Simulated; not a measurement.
## H_O (+2) in a 80-atom cell of Ga2O3 (R-3c)

One charge state (+2) of a hydrogen on a lattice site in Ga2O3 (R-3c), run in a cell of 80 host atoms with 1 O taken out and 1 H put in.

Calculated with an electronic-structure code; plane-wave PAW DFT, PBEsol; relaxation and single points of a defect supercell at fixed charge in a uniform background.

### Step 1. The starting structure

The cell holds 80 atoms: 32 Ga, 47 O and 1 H. Its edges and angles: a = 10.665 Å, b = 10.665 Å, c = 10.665 Å, α = 55.9°, β = 55.9°, γ = 55.9°. It derives from Ga2O3 (space group R-3c). Nearest the centre at fractional (0.625, 0.276, 0.474): H48 at 0.00 Å, Ga1 at 1.93 Å, Ga42 at 1.93 Å, Ga53 at 2.08 Å, Ga54 at 2.08 Å, O80 at 2.62 Å, O19 at 2.62 Å, O15 at 2.72 Å. The cell carries charge +2.

As a file:

```xyz
80
Lattice="5.0010 2.8873 8.9658 -5.0010 2.8873 8.9658 0.0000 -5.7747 8.9658" Properties=species:S:1:pos:R:3 pbc="T T T"
Ga    0.0000    0.0000   11.5084
Ga    0.0000    0.0000    8.6647
Ga    0.0000    0.0000    1.9403
Ga    0.0000    0.0000    4.7840
O     0.7571    1.5760    5.6036
O     0.9863   -1.4437    5.6036
O    -1.7434   -0.1323    5.6036
O    -0.7571   -1.5760    7.8451
O     1.7434    0.1323    7.8451
O    -0.9863    1.4437    7.8451
Ga    0.0000   -2.8873   15.9913
Ga    0.0000   -2.8873   13.1476
Ga    0.0000   -2.8873    6.4232
Ga    0.0000   -2.8873    9.2670
O     0.7571   -1.3114   10.0866
O     0.9863   -4.3310   10.0866
O    -1.7434   -3.0197   10.0866
O    -0.7571   -4.4633   12.3280
O     1.7434   -2.7550   12.3280
O    -0.9863   -1.4437   12.3280
Ga   -2.5005    1.4437   15.9913
Ga   -2.5005    1.4437   13.1476
Ga   -2.5005    1.4437    6.4232
Ga   -2.5005    1.4437    9.2670
O    -1.7434    3.0197   10.0866
O    -1.5142    0.0000   10.0866
O    -4.2439    1.3114   10.0866
O    -3.2576   -0.1323   12.3280
O    -0.7571    1.5760   12.3280
O    -3.4868    2.8873   12.3280
Ga   -2.5005   -1.4437   20.4742
Ga   -2.5005   -1.4437   17.6305
Ga   -2.5005   -1.4437   10.9061
Ga   -2.5005   -1.4437   13.7499
O    -1.7434    0.1323   14.5695
O    -1.5142   -2.8873   14.5695
O    -4.2439   -1.5760   14.5695
O    -3.2576   -3.0197   16.8109
O    -0.7571   -1.3114   16.8109
O    -3.4868    0.0000   16.8109
Ga    2.5005    1.4437   15.9913
Ga    2.5005    1.4437   13.1476
Ga    2.5005    1.4437    6.4232
Ga    2.5005    1.4437    9.2670
O     3.2576    3.0197   10.0866
O     3.4868    0.0000   10.0866
O     0.7571    1.3114   10.0866
H     1.7434   -0.1323   12.3280
O     4.2439    1.5760   12.3280
O     1.5142    2.8873   12.3280
Ga    2.5005   -1.4437   20.4742
Ga    2.5005   -1.4437   17.6305
Ga    2.5005   -1.4437   10.9061
Ga    2.5005   -1.4437   13.7499
O     3.2576    0.1323   14.5695
O     3.4868   -2.8873   14.5695
O     0.7571   -1.5760   14.5695
O     1.7434   -3.0197   16.8109
O     4.2439   -1.3114   16.8109
O     1.5142    0.0000   16.8109
Ga    0.0000    2.8873   20.4742
Ga    0.0000    2.8873   17.6305
Ga    0.0000    2.8873   10.9061
Ga    0.0000    2.8873   13.7499
O     0.7571    4.4633   14.5695
O     0.9863    1.4437   14.5695
O    -1.7434    2.7550   14.5695
O    -0.7571    1.3114   16.8109
O     1.7434    3.0197   16.8109
O    -0.9863    4.3310   16.8109
Ga    0.0000    0.0000   24.9572
Ga    0.0000    0.0000   22.1134
Ga    0.0000    0.0000   15.3891
Ga    0.0000    0.0000   18.2328
O     0.7571    1.5760   19.0524
O     0.9863   -1.4437   19.0524
O    -1.7434   -0.1323   19.0524
O    -0.7571   -1.5760   21.2938
O     1.7434    0.1323   21.2938
O    -0.9863    1.4437   21.2938
```

Screening for the image-charge correction: ε∞ = (4.48, 4.48, 4.34), ε0 = (13.08, 13.08, 18.82), from a response run on this crystal (DFPT, PBEsol) at that run's own cell.

The cell's shortest repeat is 10.0 Å.

Spin is on, and the cell's moment is fixed at 1 μB.

### Step 2. Geometry, PBEsol

Each atom starts 0.05 Å or so off its site in a random direction: a symmetric start keeps its symmetry, and would miss off-centre moves and Jahn–Teller distortions. Forces are taken at one point at (¼, ¼, ¼). The cell holds 2 electrons fewer than the neutral one, with a uniform background that keeps it neutral on the whole. The electron count is odd, so at least one spin is unpaired; this run locks the moment at 1 μB.

File qp2_M1.relax/input.yaml:

```yaml
crystal:
  lattice:
    - [2.50051634, 1.4436738, 4.48291352]
    - [-2.50051634, 1.4436738, 4.48291352]
    - [0.0, -2.88734754, 4.48291354]
  atoms:
    - { symbol: Ga, position: [0.85572467, 0.85572467, 0.85572467] }
    - { symbol: Ga, position: [0.64427533, 0.64427533, 0.64427533] }
    - { symbol: Ga, position: [0.14427533, 0.14427533, 0.14427533] }
    - { symbol: Ga, position: [0.35572467, 0.35572467, 0.35572467] }
    - { symbol: O, position: [0.75, 0.4472156, 0.0527844] }
    - { symbol: O, position: [0.4472156, 0.0527844, 0.75] }
    - { symbol: O, position: [0.0527844, 0.75, 0.4472156] }
    - { symbol: O, position: [0.25, 0.5527844, 0.9472156] }
    - { symbol: O, position: [0.9472156, 0.25, 0.5527844] }
    - { symbol: O, position: [0.5527844, 0.9472156, 0.25] }
  supercell: [2, 2, 2]
  defects: [{ substitution: { at: 47, symbol: H } }]
total_charge: 2
basis:
  ecutwfc: 420
  xc_grid: 2
hamiltonian:
  xc: pbesol
  pseudopotentials: { kind: paw, paw: { folder: soft_1 }, xc_functional: pbe }
kpoints:
  mp_grid: { grid: [1, 1, 1], shift: [0.25, 0.25, 0.25] }
magnetization:
  spin_polarized: true
  initial_magnetization: 1
  spin_locking: { lock_magnetization: hard }
scf:
  occupations: { method: fixed }
  max_iter: 100
output:
  forces: true
  charged_corrections:
    epsilon: [4.48, 4.48, 4.34]
    static_epsilon: [13.08, 13.08, 18.82]
relax:
  f_tol: 0.02
  max_steps: 80
  random_displacement: { amplitude: 0.05, seed: 7355 }
checkpoint:
  write: "../qp2_M1.relax.run"
  compress: false
  write_wavefunctions: true
  write_every: 100000
```

On the command line:

```sh
$ dft run input.yaml --threads 4 --pin off --max-ram 15073MiB --backend cpu --events-out ev --progress --plain --runs-dir out
```

Numbers of over 12 decimals in the logs are rounded to 6 here.

Output:

```text
[... repeated set-up lines and file paths are left out, and long positions are rounded to six places ...]
Engine: dft, aarch64-unknown-linux-gnu
Pseudopotentials: kind: paw
Pseudopotential: Ga, paw, valence charge 13, recommended cutoff 420 eV (normal), soft_1/Ga.paw
Pseudopotential: O, paw, valence charge 6, recommended cutoff 420 eV (normal), soft_1/O.paw
Pseudopotential: H, paw, valence charge 1, recommended cutoff 420 eV (normal), soft_1/H.paw
Functional definition: PBEsol
  exchange = pbesol_x
  correlation = pbesol_c
Crystal: 80 atoms, lattice volume = 776.784 Å³
Basis set: ecut = 420 eV, 15215 PW (Γ), exchange–correlation on 144×144×144 points (8 copies of the dense FFT grid, shifted against one another)
Bands: 429, of which v1, the nominal top of the filled ones, is band 349 counted from 1 (348 counted from 0)
Symmetry: 1 space group operations
k-points: 1
Non-local potential: Ga, projectors of the file, l = 0: 2, l = 1: 2, l = 2: 3, l = 3: 1
Non-local potential: O, projectors of the file, l = 0: 2, l = 1: 2, l = 2: 1
Non-local potential: H, projectors of the file, l = 0: 2, l = 1: 1
PAW form: soft (Blöchl's): semilocal exchange-correlation on the pseudo side does not see the compensation charge
PAW frozen core: Ga, regenerated for the run's functional, and the local potential with it (the file was generated under x = pbe(κ = 0.804, μ = 0.219515), c = pbe(β = 0.066725))
PAW frozen core: O, regenerated for the run's functional, and the local potential with it (the file was generated under x = pbe(κ = 0.804, μ = 0.219515), c = pbe(β = 0.066725))
PAW one-centre angular grid: Ga, 590 points (default); XC on 64 Gauss nodes
PAW one-centre angular grid: O, 110 points (default); XC on 64 Gauss nodes
PAW one-centre angular grid: H, 110 points (default); XC on 64 Gauss nodes
Initial density: superposition of atomic densities (chi_scale 0.1, normalization cell, long waves kept (reshape's long-wave potential 0.35 eV rms))
Starting moments: Σ|m| = 1 μB on 80 of 80 sites
Initial wavefunctions: pseudopotential atomic-orbital guess
Functional: x = pbesol(κ = 0.804, μ = 0.123457), c = pbesol(β = 0.046)
SCF iter   1: F=—  HF=-146227.558877 eV  |F-HF|=—  |Δ(HF+E_count)|=         —  Δρ=6.59e-2 (↑6.40e-2 ↓6.59e-2)  dr2=5.57e1  dr2_m=7.95e-2  M=1.000 μB ∫|m|=1.037 μB  β_m=0.30  ethr=3.10e-3  ⟨swp⟩=4.0  Hψ=2290  notcnv=0  defer=150
preconditioner: auto → Resta (q_TF=auto, 2.679 Å⁻¹)  ε∞=4.4  [insulator: Δε(μ)=0.037 eV  Ē_g=19.014 eV  n_scr=276 (ndim 8)  ℏωp=35.2 eV  f_vac=0.000  ε∞_Penn≈4.4]
spin=Collinear: Resta preconditioning applied to the charge; magnetization (m = ρ↑ − ρ↓) channel mixes plain (no charge-response kernel on spin).
SCF iter   2: F=—  HF=-146216.289733 eV  |F-HF|=—  |Δ(HF+E_count)|=    1.13e1  Δρ=4.42e-2 (↑4.27e-2 ↓4.42e-2)  dr2=2.58e1  dr2_m=5.89e-2  M=1.000 μB ∫|m|=1.052 μB  β_m=0.59  ethr=3.10e-3  ⟨swp⟩=3.0  Hψ=1258  notcnv=0  defer=155
SCF iter   3: F=—  HF=-146207.151118 eV  |F-HF|=—  |Δ(HF+E_count)|=    9.14e0  Δρ=2.44e-2 (↑1.18e-2 ↓2.44e-2)  dr2=9.84e0  dr2_m=4.89e-1  M=1.000 μB ∫|m|=1.189 μB  β_m=0.52  ethr=3.10e-3  ⟨swp⟩=2.0  Hψ=1327  notcnv=0  defer=152
SCF iter   4: F=—  HF=-146205.500383 eV  |F-HF|=—  |Δ(HF+E_count)|=    1.65e0  Δρ=9.47e-3 (↑4.05e-3 ↓9.47e-3)  dr2=1.40e0  dr2_m=1.15e-1  M=1.000 μB ∫|m|=1.135 μB  β_m=0.52  ethr=1.41e-3  ⟨swp⟩=2.0  Hψ=990  notcnv=0  defer=157
SCF iter   5: F=—  HF=-146205.496442 eV  |F-HF|=—  |Δ(HF+E_count)|=   3.94e-3  Δρ=6.16e-3 (↑3.11e-3 ↓6.16e-3)  dr2=6.66e-1  dr2_m=3.32e-2  M=1.000 μB ∫|m|=1.121 μB  β_m=0.49  ethr=2.01e-4  ⟨swp⟩=2.0  Hψ=1541  notcnv=0  defer=157
SCF iter   6: F=—  HF=-146205.528814 eV  |F-HF|=—  |Δ(HF+E_count)|=   3.24e-2  Δρ=6.52e-3 (↑1.85e-3 ↓6.52e-3)  dr2=5.38e-1  dr2_m=6.15e-2  M=1.000 μB ∫|m|=1.133 μB  β_m=0.52  ethr=9.55e-5  ⟨swp⟩=2.0  Hψ=1133  notcnv=0  defer=157
SCF iter   7: F=—  HF=-146205.551303 eV  |F-HF|=—  |Δ(HF+E_count)|=   2.25e-2  Δρ=5.33e-3 (↑1.62e-3 ↓5.33e-3)  dr2=4.26e-1  dr2_m=3.94e-2  M=1.000 μB ∫|m|=1.131 μB  β_m=0.50  ethr=7.73e-5  ⟨swp⟩=2.0  Hψ=853  notcnv=0  defer=157
SCF iter   8: F=—  HF=-146205.553892 eV  |F-HF|=—  |Δ(HF+E_count)|=   2.59e-3  Δρ=3.56e-3 (↑9.07e-4 ↓3.56e-3)  dr2=1.65e-1  dr2_m=2.03e-2  M=1.000 μB ∫|m|=1.127 μB  β_m=0.43  ethr=6.11e-5  ⟨swp⟩=2.0  Hψ=753  notcnv=0  defer=157
SCF iter   9: F=—  HF=-146205.551743 eV  |F-HF|=—  |Δ(HF+E_count)|=   2.15e-3  Δρ=2.79e-3 (↑4.85e-4 ↓2.79e-3)  dr2=9.17e-2  dr2_m=1.34e-2  M=1.000 μB ∫|m|=1.127 μB  β_m=0.57  ethr=2.36e-5  ⟨swp⟩=1.5  Hψ=709  notcnv=0  defer=155
SCF iter  10: F=—  HF=-146205.551292 eV  |F-HF|=—  |Δ(HF+E_count)|=   4.51e-4  Δρ=1.42e-3 (↑3.34e-4 ↓1.42e-3)  dr2=2.45e-2  dr2_m=2.81e-3  M=1.000 μB ∫|m|=1.126 μB  β_m=0.48  ethr=1.32e-5  ⟨swp⟩=2.0  Hψ=715  notcnv=0  defer=156
SCF iter  11: F=—  HF=-146205.550169 eV  |F-HF|=—  |Δ(HF+E_count)|=   1.12e-3  Δρ=7.10e-4 (↑1.63e-4 ↓7.10e-4)  dr2=4.45e-3  dr2_m=9.30e-4  M=1.000 μB ∫|m|=1.126 μB  β_m=0.52  ethr=3.52e-6  ⟨swp⟩=2.0  Hψ=1320  notcnv=0  defer=154
SCF iter  12: F=—  HF=-146205.549569 eV  |F-HF|=—  |Δ(HF+E_count)|=   6.00e-4  Δρ=4.96e-4 (↑1.46e-4 ↓4.96e-4)  dr2=3.32e-3  dr2_m=3.39e-4  M=1.000 μB ∫|m|=1.127 μB  β_m=0.45  ethr=6.38e-7  ⟨swp⟩=2.0  Hψ=1176  notcnv=0  defer=150
SCF iter  13: F=—  HF=-146205.549455 eV  |F-HF|=—  |Δ(HF+E_count)|=   1.14e-4  Δρ=4.57e-4 (↑7.38e-5 ↓4.57e-4)  dr2=2.37e-3  dr2_m=3.45e-4  M=1.000 μB ∫|m|=1.128 μB  β_m=0.35  ethr=4.76e-7  ⟨swp⟩=2.0  Hψ=806  notcnv=0  defer=150
SCF iter  14: F=—  HF=-146205.549418 eV  |F-HF|=—  |Δ(HF+E_count)|=   3.73e-5  Δρ=2.37e-4 (↑4.99e-5 ↓2.37e-4)  dr2=7.02e-4  dr2_m=9.31e-5  M=1.000 μB ∫|m|=1.127 μB  β_m=0.29  ethr=3.40e-7  ⟨swp⟩=1.5  Hψ=712  notcnv=0  defer=150
SCF iter  15: F=—  HF=-146205.549411 eV  |F-HF|=—  |Δ(HF+E_count)|=   7.03e-6  Δρ=1.70e-4 (↑3.39e-5 ↓1.70e-4)  dr2=2.83e-4  dr2_m=4.91e-5  M=1.000 μB ∫|m|=1.127 μB  β_m=0.25  ethr=1.01e-7  ⟨swp⟩=1.0  Hψ=708  notcnv=0  defer=150
SCF iter  16: F=—  HF=-146205.549406 eV  |F-HF|=—  |Δ(HF+E_count)|=   4.76e-6  Δρ=6.58e-5 (↑2.38e-5 ↓6.58e-5)  dr2=4.88e-5  dr2_m=7.91e-6  M=1.000 μB ∫|m|=1.127 μB  β_m=0.32  ethr=4.06e-8  ⟨swp⟩=1.0  Hψ=708  notcnv=0  defer=150
SCF iter  17: F=—  HF=-146205.549407 eV  |F-HF|=—  |Δ(HF+E_count)|=   1.27e-6  Δρ=3.65e-5 (↑1.35e-5 ↓3.65e-5)  dr2=1.54e-5  dr2_m=2.38e-6  M=1.000 μB ∫|m|=1.127 μB  β_m=0.38  ethr=6.99e-9  ⟨swp⟩=1.0  Hψ=708  notcnv=0  defer=150
SCF iter  18: F=—  HF=-146205.549408 eV  |F-HF|=—  |Δ(HF+E_count)|=   9.46e-7  Δρ=3.16e-5 (↑7.12e-6 ↓3.16e-5)  dr2=1.20e-5  dr2_m=1.66e-6  M=1.000 μB ∫|m|=1.127 μB  β_m=0.37  ethr=1.43e-9  ⟨swp⟩=2.5  Hψ=1566  notcnv=0
[...]
relax step   4: F+E_penalty+E_count = -146207.27003970 eV  Δ(F+E_penalty+E_count) = -1.402e-2 eV  max|allowed force component| = 2.542e-1 eV/Å  Δτ_max = 0.0930 Å  (10 SCF iters, dr2 threshold 2.89e-6 eV, accepted)
relax step   5: F+E_penalty+E_count = -146207.28892619 eV  Δ(F+E_penalty+E_count) = -1.889e-2 eV  max|allowed force component| = 5.024e-2 eV/Å  Δτ_max = 0.0455 Å  (9 SCF iters, dr2 threshold 4.04e-6 eV, accepted)
relax step   6: F+E_penalty+E_count = -146207.29077592 eV  Δ(F+E_penalty+E_count) = -1.850e-3 eV  max|allowed force component| = 3.341e-2 eV/Å  Δτ_max = 0.0120 Å  (9 SCF iters, accepted)
SCF iter   1: F=—  HF=-146207.292656 eV  |F-HF|=—  |Δ(HF+E_count)|=         —  Δρ=4.81e-4 (↑2.81e-4 ↓4.81e-4)  dr2=3.43e-3  dr2_m=2.77e-4  M=1.000 μB ∫|m|=1.120 μB  β_m=0.30  ethr=1.39e-6  ⟨swp⟩=4.0  Hψ=1921  notcnv=0  defer=157
SCF iter   2: F=—  HF=-146207.292283 eV  |F-HF|=—  |Δ(HF+E_count)|=   3.72e-4  Δρ=2.13e-4 (↑2.03e-4 ↓2.13e-4)  dr2=5.47e-4  dr2_m=2.08e-5  M=1.000 μB ∫|m|=1.120 μB  β_m=0.37  ethr=4.92e-7  ⟨swp⟩=1.0  Hψ=932  notcnv=0  defer=152
SCF iter   3: F=—  HF=-146207.292179 eV  |F-HF|=—  |Δ(HF+E_count)|=   1.04e-4  Δρ=1.23e-4 (↑1.03e-4 ↓1.23e-4)  dr2=1.76e-4  dr2_m=1.16e-5  M=1.000 μB ∫|m|=1.120 μB  β_m=0.44  ethr=7.84e-8  ⟨swp⟩=2.5  Hψ=1309  notcnv=0  defer=152
SCF iter   4: F=—  HF=-146207.292146 eV  |F-HF|=—  |Δ(HF+E_count)|=   3.31e-5  Δρ=2.31e-5 (↑2.04e-5 ↓2.31e-5)  dr2=8.07e-6  dr2_m=2.91e-7  M=1.000 μB ∫|m|=1.120 μB  β_m=0.52  ethr=2.53e-8  ⟨swp⟩=2.0  Hψ=1247  notcnv=0  defer=152
SCF iter   5: F=—  HF=-146207.291324 eV  |F-HF|=—  |Δ(HF+E_count)|=   8.22e-4  Δρ=1.27e-5 (↑9.46e-6 ↓1.27e-5)  dr2=3.32e-6  dr2_m=1.43e-7  M=1.000 μB ∫|m|=1.120 μB  β_m=0.58  ethr=1.16e-9  ⟨swp⟩=2.0  Hψ=1339  notcnv=0  defer=152
SCF iter   6: F=—  HF=-146207.291326 eV  |F-HF|=—  |Δ(HF+E_count)|=   1.29e-6  Δρ=8.51e-6 (↑4.40e-6 ↓8.51e-6)  dr2=1.13e-6  dr2_m=8.43e-8  M=1.000 μB ∫|m|=1.120 μB  β_m=0.61  ethr=4.76e-10  ⟨swp⟩=2.0  Hψ=1332  notcnv=0  defer=152
SCF iter   7: F=—  HF=-146207.291325 eV  |F-HF|=—  |Δ(HF+E_count)|=   3.81e-8  Δρ=5.86e-6 (↑2.33e-6 ↓5.86e-6)  dr2=5.28e-7  dr2_m=3.87e-8  M=1.000 μB ∫|m|=1.120 μB  β_m=0.54  ethr=1.62e-10  ⟨swp⟩=2.5  Hψ=1172  notcnv=0  defer=152
iter 8 did not close the SCF: its close was put off for a magnetic moment that had not settled (scf_convergence_deferred on its scf_iter line)
SCF iter   8: F=-146207.291325 eV  HF=-146207.291325 eV  |F-HF|=1.62e-8  |Δ(HF+E_count)|=   6.34e-8  Δρ=1.28e-6 (↑9.32e-7 ↓1.28e-6)  dr2=3.38e-8  dr2_m=1.97e-9  M=1.000 μB ∫|m|=1.120 μB  β_m=0.54  ethr=1.43e-11  ⟨swp⟩=2.0  Hψ=2268  notcnv=0
SCF iter   9: F=-146207.291325 eV  HF=-146207.291325 eV  |F-HF|=5.82e-11  |Δ(HF+E_count)|=   1.14e-9  Δρ=5.93e-7 (↑4.15e-7 ↓5.93e-7)  dr2=5.91e-9  dr2_m=4.66e-10  M=1.000 μB ∫|m|=1.120 μB  ethr=4.85e-12  ⟨swp⟩=1.0  Hψ=1988  notcnv=0
SCF 7 converged in 9 iterations: F = -146207.291325 eV  dr2 = 5.91e-9
relax step   7: F+E_penalty+E_count = -146207.29132542 eV  Δ(F+E_penalty+E_count) = -5.495e-4 eV  max|allowed force component| = 1.786e-2 eV/Å  Δτ_max = 0.0038 Å  (9 SCF iters, accepted)
NSCF: frozen V_eff on 1 k-points
the band table was solved once a step of the walk had ended and its energy, with any forces and stress, was formed, with the checks that follow a solve (3241 applications of the Hamiltonian). They found nothing against the state; [...]
SCF converged after 9 iterations
Stability checked in part: among states of this total moment the steps that led to this state did not find it unstable. No probe was made; neither looks for a lower state of another moment (fixed_total_moment; see scf.lower_state_search)
Magnetization: 1.0000 μB (349.0000 up, 348.0000 down)
Absolute magnetization: 1.1203 μB (∫|ρ↑−ρ↓|, with the PAW one-centre terms)
Spin contamination: 0.0007 ħ² per cell (⟨S²⟩ above its minimum at these occupations)
Per-site moments (μB) at R_I (Å): [(0.00268247, 0.778962), (0.000241612, 0.789221), (0.000390869, 0.794782), [... 77 left out ...]
Free energy (F): -146207.291325 eV
Harris-Foulkes:  -146207.291325 eV  (|F-HF|=5.82e-11)
Internal energy: -146207.291325 eV  (E = F + TS)
E sigma→0 (E₀):  -146207.291325 eV
Fermi energy:    8.690502 (↑ 8.672903, ↓ 8.690502) eV
--- Per-component energies (eV) ---
  E_band       = -148.972184
  E_kinetic    = 11512.511714
  E_local      = -51635.045537  (includes V_loc(G=0)·N_el)
  E_nonlocal   = -268.052531
  E_hartree    = 30935.818705
  E_xc         = -5282.976382
  E_vxc        = -6005.764031  (∫ρ·V_xc dr)
  E_paw        = -70168.328628  (= ΣΔE_a)
  E_vpaw       = -15624.287476  (= ΣTr[D̂ρ^β])
  E_aug_tail   = 0.029742  (compensation charges beyond the density's cutoff)
  E_ewald      = -61330.522273
  E_core_change = 29.273864  (= ΣΔE_core)
  E_smearing   = -0.000000  (= −TS)
  E_closure    = -0.000000  (closes the sum)
  E_deformation_potential = 36.899547  (in the stress; not in F)
  Σ components = -146207.291325   (vs F -146207.291325, Δ=0.00e0)
--- Forces (eV/Å), atoms counted from 1 ---
  atom   1  Ga    -0.01785977    -0.00246864    -0.01401898
  atom   2  Ga     0.00280423     0.00419820    -0.00629865
  [... 12 atoms left out ...]
  atom  15  O     -0.00302757    -0.00045735     0.00118930
  [... 3 atoms left out ...]
  atom  19  O     -0.00130345    -0.00703298    -0.00037244
  [... 22 atoms left out ...]
  atom  42  Ga     0.01078937     0.00870110     0.01244076
  [... 5 atoms left out ...]
  atom  48  H     -0.00040649     0.00416984     0.00143922
  [... 4 atoms left out ...]
  atom  53  Ga     0.00011937     0.00137536     0.00059388
  atom  54  Ga    -0.00031912    -0.00303298    -0.00245438
  atom  55  O      0.00009171     0.00317900    -0.00128504
  [... 1 atom left out ...]
  atom  57  O     -0.00141373     0.00222312    -0.00299423
  [... 22 atoms left out ...]
  atom  80  O      0.00811869    -0.00312821     0.00132048
  max |Σ_I F_I| component: 6.85e-6 eV/Å
--- Charged-cell corrections in eV (Makov–Payne, q = +2.000 e, ε = [13.080, 13.080, 18.820]) ---
  F (periodic)     = -146207.291325  (uncorrected; the corrections below are reported, never added to it)
  E_corr1          = +0.612198  (monopole, q²α_M/2ε̄L, of the cell on which ε is isotropic)
  F Makov-Payne    = -146206.679128  (F + E_corr1; no measured alignment; for a localised charge, not one spread in a band: unchecked)
  no potential alignment in this run, which stands beside a crystal: run the host's input off dft write-host-input, and read the two finished runs by dft place-levels (neither reads a slab, a wire or a sheet, whose cell leaves a vacuum)
--- Band table (eV) ---
  k-point 0 ↑: bands = ["-9.9833", "-9.5278", "-9.2263", "-9.2064", [... 421 left out ...] "20.5081", "20.5791", "20.5870", "20.6163"]
  k-point 0 ↓: bands = ["-9.9612", "-9.5052", "-9.2046", "-9.1800", [... 421 left out ...] "20.5189", "20.5875", "20.5998", "20.6250"]
--- Relaxed structure (7 steps of the walk, 7 accepted, 0 SCFs on fresh bases) ---
  F+E_penalty+E_count = -146207.29132542 eV   max|allowed force component| = 1.786e-2 eV/Å
  atoms:
    - { symbol: Ga, position: [0.419556, 0.433127, 0.423338] }
    - { symbol: Ga, position: [0.320203, 0.321515, 0.320680] }
    [... 12 atoms left out ...]
    - { symbol: O, position: [0.379523, 0.222601, 0.526930] }
    [... 3 atoms left out ...]
    - { symbol: O, position: [0.478923, 0.127210, 0.768067] }
    [... 22 atoms left out ...]
    - { symbol: Ga, position: [0.830280, 0.327305, 0.317318] }
    [... 5 atoms left out ...]
    - { symbol: H, position: [0.624732, 0.305987, 0.444662] }
    [... 4 atoms left out ...]
    - { symbol: Ga, position: [0.567482, 0.058099, 0.581456] }
    - { symbol: Ga, position: [0.682251, 0.169168, 0.692417] }
    - { symbol: O, position: [0.870205, 0.223661, 0.527934] }
    [... 1 atom left out ...]
    - { symbol: O, position: [0.529480, 0.371647, 0.717707] }
    [... 22 atoms left out ...]
    - { symbol: O, position: [0.770739, 0.982576, 0.623311] }
```

Run time: 7.2 min. Hardware: 4 threads of Arm Neoverse V1, shared host; peak memory 3.9 GiB; 28 min of CPU time.

The steps of the relaxation:

```csv
step,energy less that of the first step (eV),largest force component (eV/Å)
1,0.0000,1.6427
2,-1.1282,0.9215
3,-1.7066,0.2150
4,-1.7206,0.2542
5,-1.7395,0.0502
6,-1.7414,0.0334
7,-1.7419,0.0179
```

The atoms that moved most (Å, from the sites as typed, ahead of the random displacement, the mean shift of all atoms taken out):

| atom | dx | dy | dz | length |
| --- | --- | --- | --- | --- |
| H48 | -0.148 | 0.256 | 0.000 | 0.296 |
| Ga53 | 0.048 | -0.104 | -0.088 | 0.144 |
| Ga54 | 0.066 | -0.093 | 0.088 | 0.144 |
| Ga42 | 0.016 | 0.070 | 0.072 | 0.102 |
| Ga1 | -0.067 | 0.021 | -0.072 | 0.100 |
| O57 | 0.033 | 0.037 | -0.059 | 0.077 |
| O46 | -0.048 | -0.010 | 0.059 | 0.077 |
| O80 | -0.072 | 0.023 | 0.011 | 0.077 |

The largest force component ends at 0.0179 eV/Å, within the tolerance of 0.02 eV/Å. The energy fell by 1.74 eV, counted from the randomly displaced start.

Neighbours of H48 at the end:

```csv
atom,distance (Å)
Ga1,1.888
Ga42,1.892
Ga53,2.445
Ga54,2.445
O47,2.671
O66,2.672
O15,2.750
O55,2.751
O29,2.767
O50,2.768
O19,2.810
O80,2.810
```

[end of part 1 of 2]

[Logs are printed without paths, hosts, clocks, repeated set-up lines and the standing remarks that a program may print on its own settings, such as how far it seeks lower states.]

[Hosts, paths, dates, database ids (printed as entryN), source tags and the programs' standing remarks are cut or masked in the printed files.]

[A defect's name tells the site on which it was built; relaxed atoms can leave that site.]

[For some hosts the program warned that the k-mesh of the response run may be too coarse for force constants and the static dielectric constant; such warnings are not shown here.]
